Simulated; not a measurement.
# In-plane ionic dielectric response of tetragonal SnO with formal and with Born charges

Tetragonal SnO is a layered p-type semiconductor. Its static dielectric constant determines how well the crystal screens charged defects, which bind and scatter the holes. Part of that screening comes from ions shifting in the field. How large is this part for a field in the plane of the layers, normal to the c axis, if the ions carry their formal charges, and how large if they carry their Born effective charges?

The volume, frequency, eigenvector and Born charges are computed with density-functional theory (PBE). Starting structures of one or more of the runs came from the Crystallography Open Database.

| quantity | symbol | value | unit | origin |
| --- | --- | --- | --- | --- |
| volume of the primitive cell | $\Omega$ | 75.888 | Å³ | computed [1] |
| electronic dielectric constant along this axis | $\varepsilon_\infty$ | 7.263 | – | computed [1] |
| transverse frequency of polar mode 1 | $\omega_1$ | 241.1 | cm⁻¹ | computed [1] |

[1] Computed: unnamed code, DFT PBE, scalar-relativistic, plane waves, PAW; PAW set soft_1.

Constants: $e$ = 1.6022×10⁻¹⁹ C; $u$ = 1.6605×10⁻²⁷ kg; $e^2/4\pi\varepsilon_0$ = 14.4 eV Å; $c$ = 2.9979×10⁸ m/s.

Atoms of the cell: mass (tabulated), formal charge (formal valence), Born charge along the axis, and the component along the axis of each mode's unit eigenvector of the mass-weighted matrix (computed: unnamed code, DFT PBE, scalar-relativistic, plane waves, PAW; PAW set soft_1):

| atom | mass (u) | formal charge | Born charge | e, mode 1 |
| --- | --- | --- | --- | --- |
| Sn | 118.7 | 2 | 3.036 | 0.244 |
| Sn | 118.7 | 2 | 3.036 | 0.244 |
| O | 16.00 | −2 | −3.036 | −0.664 |
| O | 16.00 | −2 | −3.036 | −0.664 |

In the formulas $e_\kappa$ is the eigenvector component of atom $\kappa$, and $e$ without an index is the elementary charge.

## A student's solution, containing a mistake

*The eigenvector tells how far each atom moves. The charge of the mode is therefore the sum of Born charge times eigenvector component:*

$$p_1^{\rm b}=2(3.036\times0.244)+2(-3.036)(-0.664)=5.51\ e/\sqrt{\mathrm u}$$

*The ionic part of the dielectric constant follows from the square of this charge. With formal charges, $p_1$ is smaller in the ratio $2/3.036$.*

## Tutor's comment: an eigenvector is not a displacement

The ratio in the last sentence is right, but the charge itself is wrong. The tabulated eigenvector belongs to the mass-weighted matrix, so the displacement of an atom is $e_\kappa Q/\sqrt{M_\kappa}$. The solution left out $1/\sqrt{M_\kappa}$.

The units show it. The components are pure numbers, so the sum has the unit $e$, and the $1/\sqrt{\mathrm u}$ was added without a source.

The centre of mass shows it too. It must stay at rest in an optical mode, so $\sum M_\kappa u_\kappa=0$, which means $\sum\sqrt{M_\kappa}\,e_\kappa=0$. The oxygen component is about 2.7 times the tin component. The masses stand as 7.4 to 1, and the root of that is also 2.7, so the mass-weighted reading balances. Read as displacements, the same components would let the whole crystal drift.

## From the force on an ion to the dielectric constant

For small shifts the restoring forces are linear, and a shift $u_\kappa$ makes the dipole $Z_\kappa e u_\kappa$. A macroscopic field $E$ then exerts the force $Z_\kappa eE$. Inserting $u_\kappa=e_\kappa Q/\sqrt{M_\kappa}$ in Newton's equations and projecting on the mode gives

$$\ddot Q+\omega^2Q=p\,eE,\qquad p=\sum_\kappa\frac{Z_\kappa e_\kappa}{\sqrt{M_\kappa}}.$$

The frequency is the transverse one, because $E$ is held fixed. In a static field $Q=peE/\omega^2$. The dipole per volume, $peQ/\Omega$, equals $\varepsilon_0\Delta\varepsilon E$, so

$$\Delta\varepsilon=\frac{p^2e^2}{\varepsilon_0\Omega\omega^2}.$$

One mode suffices here. Inversion exchanges the two tin atoms and the two oxygen atoms, so in a polar mode the atoms of each pair move together. Along one in-plane axis this leaves a rigid translation and one optical mode, tin against oxygen. The Born charges sum to zero over the cell, so the translation makes no dipole.

Point ions that move rigidly have $Z_\kappa$ equal to their static charge. The Born charge also counts electrons that flow along bonds as these stretch, and clouds that deform.

## The working redone

With the frequency as a wavenumber, the constants combine to

$$K=\frac{e^2}{\varepsilon_0\,\mathrm u\,\text{Å}^3(2\pi c)^2}=\frac{4\pi\times14.4\times1.6022\times10^{-19}}{1.6605\times10^{-27}\times10^{-20}\times(2\pi\times2.9979\times10^{10})^2}$$

$$K=4.9210\times10^{7}\ \mathrm{cm^{-2}\,Å^3\,u}/e^2.$$

Here $1.6022\times10^{-19}$ turns eV into J, $10^{-20}$ turns Å² into m², and $c$ is in cm/s.

**Formal charges.** The mode charge is

$$p_1^{\rm f}=2\,\frac{2\times0.244}{\sqrt{118.7}}+2\,\frac{(-2)(-0.664)}{\sqrt{16.00}}=0.754\ e/\sqrt{\mathrm u},$$

and the ionic part is

$$\Delta\varepsilon^{\rm f}=\frac{K}{\Omega}\frac{(p_1^{\rm f})^2}{\omega_1^2}=\frac{4.9210\times10^{7}}{75.888}\times\frac{0.754^2}{241.1^2}=6.34.$$

**Born charges.** The step that went wrong becomes

$$p_1^{\rm b}=2\,\frac{3.036\times0.244}{\sqrt{118.7}}+2\,\frac{(-3.036)(-0.664)}{\sqrt{16.00}}=1.14\ e/\sqrt{\mathrm u},$$

$$\Delta\varepsilon^{\rm b}=\frac{4.9210\times10^{7}}{75.888}\times\frac{1.14^2}{241.1^2}=14.5.$$

The student's charge is nearly five times too large. Squared, it would have put the ionic part at roughly 300, a size that belongs to crystals with very soft polar modes.

Adding the electronic part gives the static constant with Born charges:

$$\varepsilon_s=\varepsilon_\infty+\Delta\varepsilon^{\rm b}=7.263+14.5=21.8.$$

| step | symbol | value | unit |
| --- | --- | --- | --- |
| factor from p²/Ω to squared wavenumber | $K$ | 4.9210×10⁷ | cm⁻² Å³ u/e² |
| charge of mode 1 with formal charges | $p_1^{\rm f}$ | 0.754 | e/√u |
| ionic part of the dielectric constant with formal charges | $\Delta\varepsilon^{\rm f}$ | 6.34 | – |
| charge of mode 1 with Born charges | $p_1^{\rm b}$ | 1.14 | e/√u |
| ionic part of the dielectric constant with Born charges | $\Delta\varepsilon^{\rm b}$ | 14.5 | – |
| static dielectric constant with Born charges | $\varepsilon_s$ | 21.8 | – |

## What the comparison tests

The reference is the relaxed-ion response of the full linear-response calculation, not a measurement.

| quantity | by hand | reference | unit | hand value less reference |
| --- | --- | --- | --- | --- |
| ionic part with formal charges, against the relaxed-ion response of the full calculation | 6.34 | 14.6 (a) | – | −8.26 (−57 %) |
| ionic part with Born charges, against the same | 14.5 | 14.6 (a) | – | −0.10 (−0.7 %) |

(a) Full calculation, as in [1].

The Born-charge result agrees within the rounding of $p_1^{\rm b}$. The program sums the same expression, so this confirms the hand working and says nothing about the crystal itself.

The formal-charge result is 57 % too low, and the charge alone accounts for it. Both estimates share the frequency and the eigenvector, and $\Delta\varepsilon$ goes as the square of the charge: $2/3.036$ is about 0.66, and its square about 0.43.

The excess of the Born charge points to partly covalent Sn–O bonds. As an oxygen ion approaches a tin neighbour, electrons flow towards that side, in the direction in which the negative ion itself moves, and the dipole grows. The deforming lone pairs of tin may contribute as well; the total Born charge does not separate the two.

## How far the computed value can be trusted

The runs behind the computed values (settings):

| task | program | k mesh | cutoff | occupations | volume an atom (Å³) | gap on the mesh (eV) |
| --- | --- | --- | --- | --- | --- | --- |
| phonons by linear response | unnamed code | 12×12×10 | 420 eV | fixed | 18.972 | 0.50 |

PBE commonly gives frequencies a few percent too low. Since $\Delta\varepsilon\propto\omega^{-2}$, an error of 5 % would raise the ionic part by about 10 %. PBE also lacks the long-range dispersion attraction between layers and so tends to space them too widely. That enlarges $\Omega$, which by itself, at given frequency and charges, lowers $\Delta\varepsilon$. Neither error threatens the finding that formal charges lose more than half of the ionic response. The electronic part is probably too high, because PBE makes the gap too small.

## Where the formula holds

- **Temperature.** The static response of a harmonic mode does not depend on temperature. Heating acts through expansion and anharmonic shifts of $\omega_1$, and a temperature-dependent frequency then replaces the computed one. Holding the cell fixed costs nothing in linear response, since a crystal with inversion symmetry is not piezoelectric.
- **Size.** The formula describes a bulk crystal. For a few layers $\Omega$ loses its meaning, and the polarisability per area takes over. A polycrystalline film also mixes in the response along c.
- **Doping.** The formula describes the lattice without free carriers. In p-type samples mobile holes add their own screening and conduction, which can dominate at low frequency.
- **Coupling.** Shifts must stay small enough for linear forces and dipoles. In very strong fields, or if the polar mode became soft, higher-order terms in $Q$ would limit the response.

Wall times in the study that this comes from, which may hold more runs than are used here (PBE, SnO, 4 atoms, k-mesh 12×12×10, cutoff 420 eV), all on 4 threads of Arm Neoverse V1, shared host:

| run | wall time |
| --- | --- |
| cell relaxation | 62 s |
| DFPT phonons | 3.5 min |
